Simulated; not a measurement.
# Pb_Si in Si3N4 (P6_3/m), charge 0

One charge state (0) of a substitutional impurity in Si3N4 (P6_3/m), run in a cell of 126 host atoms with 1 Si taken out and 1 Pb put in.

Method: plane-wave PAW DFT, PBEsol; relaxation and single points of a defect supercell.

## Step 1: Set-up

The cell holds 126 atoms: 53 Si, 72 N and 1 Pb. Cell: a = 13.206 Å, b = 13.206 Å, c = 8.731 Å, α = 90.0°, β = 90.0°, γ = 120.0°. It derives from Si3N4 (space group P6_3/m). Nearest the centre at fractional (0.353, 0.473, 0.583): Pb44 at 0.00 Å, N62 at 1.73 Å, N113 at 1.74 Å, N71 at 1.74 Å, N67 at 1.74 Å, Si86 at 2.91 Å, Si2 at 2.91 Å, Si56 at 3.00 Å.

The host's dielectric constants go in as inputs: (4.29, 4.29, 4.37) for the electrons alone, (8.29, 8.29, 8.25) with the ions, from a response run on this crystal (DFPT, PBEsol) at that run's own cell.

The cell's shortest repeat is 8.7 Å.

## Step 2: Geometry, PBEsol

Random displacements of about 0.05 Å break the site symmetry at the start, so that the relaxation can reach a distorted minimum if there is one. Forces are taken at one point at (¼, ¼, ¼).

q0.relax/input.yaml reads:

```yaml
crystal:
  lattice:
    - [11.43668588, 6.60297367, 0.0]
    - [-11.43668588, 6.60297367, 0.0]
    - [0.0, 0.0, 8.73076733]
  atoms:
    - { symbol: Si, position: [0.01950046, 0.80655545, 0.25] }
    - { symbol: Si, position: [0.3528338, 0.47322211, 0.25] }
    - { symbol: Si, position: [0.68616713, 0.13988878, 0.25] }
    - { symbol: Si, position: [0.21294502, 0.01950046, 0.08333333] }
    - { symbol: Si, position: [0.54627835, 0.68616713, 0.08333333] }
    - { symbol: Si, position: [0.87961168, 0.3528338, 0.08333333] }
    - { symbol: Si, position: [0.13988878, 0.45372165, 0.08333333] }
    - { symbol: Si, position: [0.47322211, 0.12038832, 0.08333333] }
    - { symbol: Si, position: [0.80655545, 0.78705498, 0.08333333] }
    - { symbol: Si, position: [0.19344455, 0.21294502, 0.25] }
    - { symbol: Si, position: [0.52677789, 0.87961168, 0.25] }
    - { symbol: Si, position: [0.86011122, 0.54627835, 0.25] }
    - { symbol: Si, position: [0.12038832, 0.6471662, 0.25] }
    - { symbol: Si, position: [0.45372165, 0.31383287, 0.25] }
    - { symbol: Si, position: [0.78705498, 0.98049954, 0.25] }
    - { symbol: Si, position: [0.31383287, 0.86011122, 0.08333333] }
    - { symbol: Si, position: [0.6471662, 0.52677789, 0.08333333] }
    - { symbol: Si, position: [0.98049954, 0.19344455, 0.08333333] }
    - { symbol: "N", position: [0.0, 0.66666667, 0.25] }
    - { symbol: "N", position: [0.33333333, 0.33333333, 0.25] }
    - { symbol: "N", position: [0.66666667, 0.0, 0.25] }
    - { symbol: "N", position: [0.0, 0.33333333, 0.08333333] }
    - { symbol: "N", position: [0.33333333, 0.0, 0.08333333] }
    - { symbol: "N", position: [0.66666667, 0.66666667, 0.08333333] }
    - { symbol: "N", position: [0.21345843, 0.45653274, 0.25] }
    - { symbol: "N", position: [0.54679176, 0.12319941, 0.25] }
    - { symbol: "N", position: [0.8801251, 0.78986608, 0.25] }
    - { symbol: "N", position: [0.09025902, 0.8801251, 0.08333333] }
    - { symbol: "N", position: [0.42359235, 0.54679176, 0.08333333] }
    - { symbol: "N", position: [0.75692569, 0.21345843, 0.08333333] }
    - { symbol: "N", position: [0.12319941, 0.57640765, 0.08333333] }
    - { symbol: "N", position: [0.45653274, 0.24307431, 0.08333333] }
    - { symbol: "N", position: [0.78986608, 0.90974098, 0.08333333] }
    - { symbol: "N", position: [0.21013392, 0.09025902, 0.25] }
    - { symbol: "N", position: [0.54346726, 0.75692569, 0.25] }
    - { symbol: "N", position: [0.87680059, 0.42359235, 0.25] }
    - { symbol: "N", position: [0.1198749, 0.21013392, 0.08333333] }
    - { symbol: "N", position: [0.45320824, 0.87680059, 0.08333333] }
    - { symbol: "N", position: [0.78654157, 0.54346726, 0.08333333] }
    - { symbol: "N", position: [0.24307431, 0.78654157, 0.25] }
    - { symbol: "N", position: [0.57640765, 0.45320824, 0.25] }
    - { symbol: "N", position: [0.90974098, 0.1198749, 0.25] }
    - { symbol: Si, position: [0.01950046, 0.80655545, 0.58333333] }
    - { symbol: Pb, position: [0.3528338, 0.47322211, 0.58333333] }
    - { symbol: Si, position: [0.68616713, 0.13988878, 0.58333333] }
    - { symbol: Si, position: [0.21294502, 0.01950046, 0.41666667] }
    - { symbol: Si, position: [0.54627835, 0.68616713, 0.41666667] }
    - { symbol: Si, position: [0.87961168, 0.3528338, 0.41666667] }
    - { symbol: Si, position: [0.13988878, 0.45372165, 0.41666667] }
    - { symbol: Si, position: [0.47322211, 0.12038832, 0.41666667] }
    - { symbol: Si, position: [0.80655545, 0.78705498, 0.41666667] }
    - { symbol: Si, position: [0.19344455, 0.21294502, 0.58333333] }
    - { symbol: Si, position: [0.52677789, 0.87961168, 0.58333333] }
    - { symbol: Si, position: [0.86011122, 0.54627835, 0.58333333] }
    - { symbol: Si, position: [0.12038832, 0.6471662, 0.58333333] }
    - { symbol: Si, position: [0.45372165, 0.31383287, 0.58333333] }
    - { symbol: Si, position: [0.78705498, 0.98049954, 0.58333333] }
    - { symbol: Si, position: [0.31383287, 0.86011122, 0.41666667] }
    - { symbol: Si, position: [0.6471662, 0.52677789, 0.41666667] }
    - { symbol: Si, position: [0.98049954, 0.19344455, 0.41666667] }
    - { symbol: "N", position: [0.0, 0.66666667, 0.58333333] }
    - { symbol: "N", position: [0.33333333, 0.33333333, 0.58333333] }
    - { symbol: "N", position: [0.66666667, 0.0, 0.58333333] }
    - { symbol: "N", position: [0.0, 0.33333333, 0.41666667] }
    - { symbol: "N", position: [0.33333333, 0.0, 0.41666667] }
    - { symbol: "N", position: [0.66666667, 0.66666667, 0.41666667] }
    - { symbol: "N", position: [0.21345843, 0.45653274, 0.58333333] }
    - { symbol: "N", position: [0.54679176, 0.12319941, 0.58333333] }
    - { symbol: "N", position: [0.8801251, 0.78986608, 0.58333333] }
    - { symbol: "N", position: [0.09025902, 0.8801251, 0.41666667] }
    - { symbol: "N", position: [0.42359235, 0.54679176, 0.41666667] }
    - { symbol: "N", position: [0.75692569, 0.21345843, 0.41666667] }
    - { symbol: "N", position: [0.12319941, 0.57640765, 0.41666667] }
    - { symbol: "N", position: [0.45653274, 0.24307431, 0.41666667] }
    - { symbol: "N", position: [0.78986608, 0.90974098, 0.41666667] }
    - { symbol: "N", position: [0.21013392, 0.09025902, 0.58333333] }
    - { symbol: "N", position: [0.54346726, 0.75692569, 0.58333333] }
    - { symbol: "N", position: [0.87680059, 0.42359235, 0.58333333] }
    - { symbol: "N", position: [0.1198749, 0.21013392, 0.41666667] }
    - { symbol: "N", position: [0.45320824, 0.87680059, 0.41666667] }
    - { symbol: "N", position: [0.78654157, 0.54346726, 0.41666667] }
    - { symbol: "N", position: [0.24307431, 0.78654157, 0.58333333] }
    - { symbol: "N", position: [0.57640765, 0.45320824, 0.58333333] }
    - { symbol: "N", position: [0.90974098, 0.1198749, 0.58333333] }
    - { symbol: Si, position: [0.01950046, 0.80655545, 0.91666667] }
    - { symbol: Si, position: [0.3528338, 0.47322211, 0.91666667] }
    - { symbol: Si, position: [0.68616713, 0.13988878, 0.91666667] }
    - { symbol: Si, position: [0.21294502, 0.01950046, 0.75] }
    - { symbol: Si, position: [0.54627835, 0.68616713, 0.75] }
    - { symbol: Si, position: [0.87961168, 0.3528338, 0.75] }
    - { symbol: Si, position: [0.13988878, 0.45372165, 0.75] }
    - { symbol: Si, position: [0.47322211, 0.12038832, 0.75] }
    - { symbol: Si, position: [0.80655545, 0.78705498, 0.75] }
    - { symbol: Si, position: [0.19344455, 0.21294502, 0.91666667] }
    - { symbol: Si, position: [0.52677789, 0.87961168, 0.91666667] }
    - { symbol: Si, position: [0.86011122, 0.54627835, 0.91666667] }
    - { symbol: Si, position: [0.12038832, 0.6471662, 0.91666667] }
    - { symbol: Si, position: [0.45372165, 0.31383287, 0.91666667] }
    - { symbol: Si, position: [0.78705498, 0.98049954, 0.91666667] }
    - { symbol: Si, position: [0.31383287, 0.86011122, 0.75] }
    - { symbol: Si, position: [0.6471662, 0.52677789, 0.75] }
    - { symbol: Si, position: [0.98049954, 0.19344455, 0.75] }
    - { symbol: "N", position: [0.0, 0.66666667, 0.91666667] }
    - { symbol: "N", position: [0.33333333, 0.33333333, 0.91666667] }
    - { symbol: "N", position: [0.66666667, 0.0, 0.91666667] }
    - { symbol: "N", position: [0.0, 0.33333333, 0.75] }
    - { symbol: "N", position: [0.33333333, 0.0, 0.75] }
    - { symbol: "N", position: [0.66666667, 0.66666667, 0.75] }
    - { symbol: "N", position: [0.21345843, 0.45653274, 0.91666667] }
    - { symbol: "N", position: [0.54679176, 0.12319941, 0.91666667] }
    - { symbol: "N", position: [0.8801251, 0.78986608, 0.91666667] }
    - { symbol: "N", position: [0.09025902, 0.8801251, 0.75] }
    - { symbol: "N", position: [0.42359235, 0.54679176, 0.75] }
    - { symbol: "N", position: [0.75692569, 0.21345843, 0.75] }
    - { symbol: "N", position: [0.12319941, 0.57640765, 0.75] }
    - { symbol: "N", position: [0.45653274, 0.24307431, 0.75] }
    - { symbol: "N", position: [0.78986608, 0.90974098, 0.75] }
    - { symbol: "N", position: [0.21013392, 0.09025902, 0.91666667] }
    - { symbol: "N", position: [0.54346726, 0.75692569, 0.91666667] }
    - { symbol: "N", position: [0.87680059, 0.42359235, 0.91666667] }
    - { symbol: "N", position: [0.1198749, 0.21013392, 0.75] }
    - { symbol: "N", position: [0.45320824, 0.87680059, 0.75] }
    - { symbol: "N", position: [0.78654157, 0.54346726, 0.75] }
    - { symbol: "N", position: [0.24307431, 0.78654157, 0.91666667] }
    - { symbol: "N", position: [0.57640765, 0.45320824, 0.91666667] }
    - { symbol: "N", position: [0.90974098, 0.1198749, 0.91666667] }
  host:
    repeats: [1, 1, 3]
    atoms:
      - { symbol: Si, position: [0.01950046, 0.80655545, 0.75] }
      - { symbol: Si, position: [0.3528338, 0.47322211, 0.75] }
      # ... 40 more atoms of the perfect host
basis:
  ecutwfc: 420
  xc_grid: 2
hamiltonian:
  xc: pbesol
  pseudopotentials: { kind: paw, paw: { folder: soft_1 }, xc_functional: pbe }
kpoints:
  mp_grid: { grid: [1, 1, 1], shift: [0.25, 0.25, 0.25] }
scf:
  occupations: { method: fixed }
  max_iter: 100
output:
  forces: true
  charged_corrections:
    epsilon: [4.29, 4.29, 4.37]
    static_epsilon: [8.29, 8.29, 8.25]
    defect_position: [0.352834, 0.473222, 0.583333]
relax:
  f_tol: 0.02
  max_steps: 80
  random_displacement: { amplitude: 0.05, seed: 5516 }
checkpoint:
  write: "../q0.relax.run"
  compress: false
  write_wavefunctions: true
  write_every: 100000
```

Launch:

```sh
dft run input.yaml --threads 4 --pin off --max-ram 15073MiB --backend cpu --events-out ev --progress --plain --runs-dir out
```

Numbers of over 12 decimals in the logs are rounded to 6 here.

Log:

```text
[... repeated set-up lines and file paths are left out, and long positions are rounded to six places ...]
Engine: dft, x86_64-unknown-linux-gnu
Pseudopotentials: kind: paw
Pseudopotential: Si, paw, valence charge 4, recommended cutoff 420 eV (normal), soft_1/Si.paw
Pseudopotential: N, paw, valence charge 5, recommended cutoff 420 eV (normal), soft_1/N.paw
Pseudopotential: Pb, paw, valence charge 14, recommended cutoff 420 eV (normal), soft_1/Pb.paw
Functional definition: PBEsol
  exchange = pbesol_x
  correlation = pbesol_c
Crystal: 126 atoms, lattice volume = 1318.628 Å³
Basis set: ecut = 420 eV, 25805 PW (Γ), exchange–correlation on 180×180×120 points (8 copies of the dense FFT grid, shifted against one another)
Bands: 419, of which v1, the nominal top of the filled ones, is band 293 counted from 1 (292 counted from 0)
Symmetry: 1 space group operations
k-points: 1
Non-local potential: Si, projectors of the file, l = 0: 2, l = 1: 2, l = 2: 1
Non-local potential: N, projectors of the file, l = 0: 2, l = 1: 2, l = 2: 1
Non-local potential: Pb, projectors of the file, l = 0: 2, l = 1: 2, l = 2: 2, l = 3: 1
PAW form: soft (Blöchl's): semilocal exchange-correlation on the pseudo side does not see the compensation charge
PAW frozen core: Si, regenerated for the run's functional, and the local potential with it (the file was generated under x = pbe(κ = 0.804, μ = 0.219515), c = pbe(β = 0.066725))
PAW frozen core: N, regenerated for the run's functional, and the local potential with it (the file was generated under x = pbe(κ = 0.804, μ = 0.219515), c = pbe(β = 0.066725))
PAW frozen core: Pb, regenerated for the run's functional, and the local potential with it (the file was generated under x = pbe(κ = 0.804, μ = 0.219515), c = pbe(β = 0.066725))
PAW one-centre angular grid: Si, 110 points (default); XC on 64 Gauss nodes
PAW one-centre angular grid: N, 110 points (default); XC on 64 Gauss nodes
PAW one-centre angular grid: Pb, 590 points (default); XC on 64 Gauss nodes
Initial density: superposition of atomic densities (chi_scale 0.1, normalization cell, long waves kept (reshape's long-wave potential 0.03 eV rms))
Initial wavefunctions: pseudopotential atomic-orbital guess
Functional: x = pbesol(κ = 0.804, μ = 0.123457), c = pbesol(β = 0.046)
SCF iter   1: F=—  HF=-72176.026898 eV  |F-HF|=—  |Δ(HF+E_count)|=         —  Δρ=1.49e-1  dr2=3.09e2  ethr=3.10e-3  ⟨swp⟩=7.0  Hψ=1772  notcnv=0  defer=124
preconditioner: auto → Resta (q_TF=auto, 2.383 Å⁻¹)  ε∞=3.5  [insulator: Δε(μ)=6.300 eV  Ē_g=15.540 eV  n_scr=282 (ndim 8)  ℏωp=24.8 eV  f_vac=0.010  ε∞_Penn≈3.5]
SCF iter   2: F=—  HF=-72081.999987 eV  |F-HF|=—  |Δ(HF+E_count)|=    9.40e1  Δρ=4.85e-2  dr2=1.78e1  ethr=3.10e-3  ⟨swp⟩=5.0  Hψ=1017  notcnv=0  defer=123
SCF iter   3: F=—  HF=-72078.687205 eV  |F-HF|=—  |Δ(HF+E_count)|=    3.31e0  Δρ=2.39e-2  dr2=4.29e0  ethr=3.04e-3  ⟨swp⟩=2.0  Hψ=508  notcnv=0  defer=124
SCF iter   4: F=—  HF=-72078.066720 eV  |F-HF|=—  |Δ(HF+E_count)|=   6.20e-1  Δρ=3.04e-3  dr2=9.41e-2  ethr=7.31e-4  ⟨swp⟩=4.0  Hψ=743  notcnv=0  defer=123
SCF iter   5: F=—  HF=-72078.084632 eV  |F-HF|=—  |Δ(HF+E_count)|=   1.79e-2  Δρ=1.55e-3  dr2=3.78e-2  ethr=1.61e-5  ⟨swp⟩=4.0  Hψ=816  notcnv=0  defer=124
SCF iter   6: F=—  HF=-72078.089912 eV  |F-HF|=—  |Δ(HF+E_count)|=   5.28e-3  Δρ=5.11e-4  dr2=4.07e-3  ethr=6.45e-6  ⟨swp⟩=4.0  Hψ=679  notcnv=0  defer=124
SCF iter   7: F=—  HF=-72078.090116 eV  |F-HF|=—  |Δ(HF+E_count)|=   2.05e-4  Δρ=1.85e-4  dr2=5.81e-4  ethr=6.94e-7  ⟨swp⟩=4.0  Hψ=1013  notcnv=0  defer=124
SCF iter   8: F=—  HF=-72078.090786 eV  |F-HF|=—  |Δ(HF+E_count)|=   6.70e-4  Δρ=1.14e-4  dr2=1.81e-4  ethr=9.92e-8  ⟨swp⟩=3.0  Hψ=720  notcnv=0  defer=124
SCF iter   9: F=—  HF=-72078.090811 eV  |F-HF|=—  |Δ(HF+E_count)|=   2.48e-5  Δρ=2.69e-5  dr2=1.00e-5  ethr=3.09e-8  ⟨swp⟩=3.0  Hψ=807  notcnv=0  defer=124
SCF iter  10: F=-72078.090821 eV  HF=-72078.090820 eV  |F-HF|=7.17e-7  |Δ(HF+E_count)|=   9.30e-6  Δρ=7.99e-6  dr2=8.54e-7  ethr=1.71e-9  ⟨swp⟩=6.0  Hψ=1728  notcnv=0
SCF 1 converged in 10 iterations: F = -72078.090821 eV  dr2 = 8.54e-7
  greatest PAW one-centre occupation: 0.987 electrons in one spin orbital (limit 2), on the Pb atom at site 43 (counted from 0), in its partial waves of l = 2
relax step   1: F+E_penalty+E_count = -72078.09082119 eV  Δ(F+E_penalty+E_count) = +0.000e0 eV  max|allowed force component| = 1.986e1 eV/Å  Δτ_max = 0.0000 Å  (10 SCF iters, dr2 threshold 1.00e-5 eV, accepted)
[... the SCF cycles and remarks between the steps are left out from here to the last step ...]
relax step   2: F+E_penalty+E_count = -72089.25129069 eV  Δ(F+E_penalty+E_count) = -1.116e1 eV  max|allowed force component| = 5.679e0 eV/Å  Δτ_max = 0.1959 Å  (6 SCF iters, dr2 threshold 1.00e-4 eV, accepted)
relax step   3: F+E_penalty+E_count = -72092.86980181 eV  Δ(F+E_penalty+E_count) = -3.619e0 eV  max|allowed force component| = 8.170e-1 eV/Å  Δτ_max = 0.1977 Å  (6 SCF iters, dr2 threshold 1.00e-4 eV, accepted)
relax step   4: F+E_penalty+E_count = -72093.01025409 eV  Δ(F+E_penalty+E_count) = -1.405e-1 eV  max|allowed force component| = 1.489e-1 eV/Å  Δτ_max = 0.0443 Å  (6 SCF iters, dr2 threshold 4.17e-5 eV, accepted)
relax step   5: F+E_penalty+E_count = -72093.01460690 eV  Δ(F+E_penalty+E_count) = -4.353e-3 eV  max|allowed force component| = 4.489e-2 eV/Å  Δτ_max = 0.0142 Å  (6 SCF iters, dr2 threshold 1.39e-6 eV, accepted)
SCF iter   1: F=—  HF=-72093.015923 eV  |F-HF|=—  |Δ(HF+E_count)|=         —  Δρ=1.91e-4  dr2=5.14e-4  ethr=7.45e-7  ⟨swp⟩=6.0  Hψ=868  notcnv=0  defer=124
SCF iter   2: F=—  HF=-72093.015777 eV  |F-HF|=—  |Δ(HF+E_count)|=   1.47e-4  Δρ=9.70e-5  dr2=1.21e-4  ethr=8.76e-8  ⟨swp⟩=2.0  Hψ=714  notcnv=0  defer=124
SCF iter   3: F=—  HF=-72093.015709 eV  |F-HF|=—  |Δ(HF+E_count)|=   6.78e-5  Δρ=3.24e-5  dr2=1.41e-5  ethr=2.07e-8  ⟨swp⟩=2.0  Hψ=587  notcnv=0  defer=124
SCF iter   4: F=—  HF=-72093.015074 eV  |F-HF|=—  |Δ(HF+E_count)|=   6.34e-4  Δρ=9.58e-6  dr2=1.20e-6  ethr=2.40e-9  ⟨swp⟩=3.0  Hψ=650  notcnv=0  defer=124
SCF iter   5: F=—  HF=-72093.015074 eV  |F-HF|=—  |Δ(HF+E_count)|=   1.10e-7  Δρ=3.21e-6  dr2=1.51e-7  ethr=2.04e-10  ⟨swp⟩=3.0  Hψ=588  notcnv=0  defer=124
SCF iter   6: F=-72093.015074 eV  HF=-72093.015074 eV  |F-HF|=2.97e-9  |Δ(HF+E_count)|=   3.96e-9  Δρ=1.22e-6  dr2=2.17e-8  ethr=1.71e-11  ⟨swp⟩=5.0  Hψ=1338  notcnv=0
SCF 6 converged in 6 iterations: F = -72093.015074 eV  dr2 = 2.17e-8
relax step   6: F+E_penalty+E_count = -72093.01507425 eV  Δ(F+E_penalty+E_count) = -4.673e-4 eV  max|allowed force component| = 6.529e-3 eV/Å  Δτ_max = 0.0044 Å  (6 SCF iters, accepted)
NSCF: frozen V_eff on 1 k-points
the band table was solved once a step of the walk had ended and its energy, with any forces and stress, was formed, with the checks that follow a solve (2223 applications of the Hamiltonian). They found nothing against the state; [...]
SCF converged after 6 iterations
Free energy (F): -72093.015074 eV
Harris-Foulkes:  -72093.015074 eV  (|F-HF|=2.97e-9)
Internal energy: -72093.015074 eV  (E = F + TS)
E sigma→0 (E₀):  -72093.015074 eV
Fermi energy:    8.073846 eV
--- Per-component energies (eV) ---
  E_band       = 498.951672
  E_kinetic    = 12229.139182
  E_local      = -19500.438073  (includes V_loc(G=0)·N_el)
  E_nonlocal   = 3970.534986
  E_hartree    = 6957.386475
  E_xc         = -7525.124595
  E_vxc        = -8226.263547  (∫ρ·V_xc dr)
  E_paw        = -45555.319833  (= ΣΔE_a)
  E_vpaw       = -1888.858520  (= ΣTr[D̂ρ^β])
  E_aug_tail   = 0.064788  (compensation charges beyond the density's cutoff)
  E_ewald      = -22673.016005
  E_core_change = 3.758002  (= ΣΔE_core)
  E_smearing   = -0.000000  (= −TS)
  E_closure    = -0.000000  (closes the sum)
  Σ components = -72093.015074   (vs F -72093.015074, Δ=0.00e0)
--- Forces (eV/Å), atoms counted from 1 ---
  atom   1  Si     0.00037595     0.00200969    -0.00024751
  atom   2  Si     0.00109468     0.00023478    -0.00200926
  [... 41 atoms left out ...]
  atom  44  Pb     0.00633473    -0.00281577     0.00033994
  [... 2 atoms left out ...]
  atom  47  Si    -0.00063280     0.00125944    -0.00062812
  [... 4 atoms left out ...]
  atom  52  Si     0.00218237     0.00147624    -0.00000713
  [... 3 atoms left out ...]
  atom  56  Si     0.00096008    -0.00307532    -0.00022217
  [... 5 atoms left out ...]
  atom  62  N     -0.00595063     0.00210630    -0.00035990
  [... 4 atoms left out ...]
  atom  67  N     -0.00589014    -0.00204826    -0.00031967
  [... 3 atoms left out ...]
  atom  71  N     -0.00002910    -0.00278901    -0.00118212
  [... 14 atoms left out ...]
  atom  86  Si     0.00133532    -0.00060470     0.00239516
  [... 26 atoms left out ...]
  atom 113  N     -0.00061294    -0.00251257     0.00144640
  [... 13 atoms left out ...]
  max |Σ_I F_I| component: 2.22e-5 eV/Å
--- Band table (eV) ---
  k-point 0: bands = ["-9.7073", "-9.5482", "-9.5293", "-9.2555", [... 411 left out ...] "17.3249", "17.3466", "17.3932", "17.4079"]
--- Relaxed structure (6 steps of the walk, 6 accepted, 0 SCFs on fresh bases) ---
  F+E_penalty+E_count = -72093.01507425 eV   max|allowed force component| = 6.529e-3 eV/Å
  atoms:
    - { symbol: Si, position: [0.019342, 0.805398, 0.248426] }
    - { symbol: Si, position: [0.352137, 0.475458, 0.243352] }
    [... 41 atoms left out ...]
    - { symbol: Pb, position: [0.360763, 0.473419, 0.583077] }
    [... 2 atoms left out ...]
    - { symbol: Si, position: [0.556290, 0.695924, 0.411133] }
    [... 4 atoms left out ...]
    - { symbol: Si, position: [0.186069, 0.200233, 0.583120] }
    [... 3 atoms left out ...]
    - { symbol: Si, position: [0.457926, 0.306680, 0.583121] }
    [... 5 atoms left out ...]
    - { symbol: N, position: [0.328819, 0.305278, 0.583150] }
    [... 4 atoms left out ...]
    - { symbol: N, position: [0.194461, 0.451112, 0.583075] }
    [... 3 atoms left out ...]
    - { symbol: N, position: [0.435866, 0.561938, 0.387035] }
    [... 14 atoms left out ...]
    - { symbol: Si, position: [0.352139, 0.475450, 0.922808] }
    [... 26 atoms left out ...]
    - { symbol: N, position: [0.435905, 0.561897, 0.779130] }
    [... 13 atoms left out ...]
```

Wall time 2.2 min (4 threads of Intel Xeon Platinum 8559C (Emerald Rapids), shared host); peak memory 3.2 GiB; 7.3 min of CPU time.

Step by step:

```csv
step,energy less that of the first step (eV),largest force component (eV/Å)
1,0.0000,19.8611
2,-11.1605,5.6787
3,-14.7790,0.8170
4,-14.9194,0.1489
5,-14.9238,0.0449
6,-14.9243,0.0065
```

The atoms that moved most (Å, from the sites as typed, ahead of the random displacement, the mean shift of all atoms taken out):

```csv
atom,dx,dy,dz,length
N62,0.266,-0.212,0.000,0.340
N71,-0.036,0.184,-0.257,0.318
N113,-0.035,0.184,0.256,0.318
N67,-0.158,-0.158,0.000,0.224
N76,0.032,-0.140,0.000,0.144
Si52,0.058,-0.129,0.000,0.142
Si47,0.000,0.134,-0.046,0.141
Si89,0.000,0.134,0.046,0.141
```

The largest force component ends at 0.0065 eV/Å, within the tolerance of 0.02 eV/Å. The energy fell by 14.92 eV, counted from the randomly displaced start.

Neighbours of Pb44 at the end:

```csv
atom,distance (Å)
N71,2.030
N113,2.030
N62,2.042
N67,2.065
N83,2.932
Si2,2.969
Si86,2.969
Si56,3.053
```

(Part 1 of 2 ends here.)

[Logs are printed without paths, hosts, clocks, repeated set-up lines and the standing remarks that a program may print on its own settings, such as how far it seeks lower states.]

[Hosts, paths, dates, database ids (printed as entryN), source tags and the programs' standing remarks are cut or masked in the printed files.]

[A defect's name tells the site on which it was built; relaxed atoms can leave that site.]

[For some hosts the program warned that the k-mesh of the response run may be too coarse for force constants and the static dielectric constant; such warnings are not shown here.]
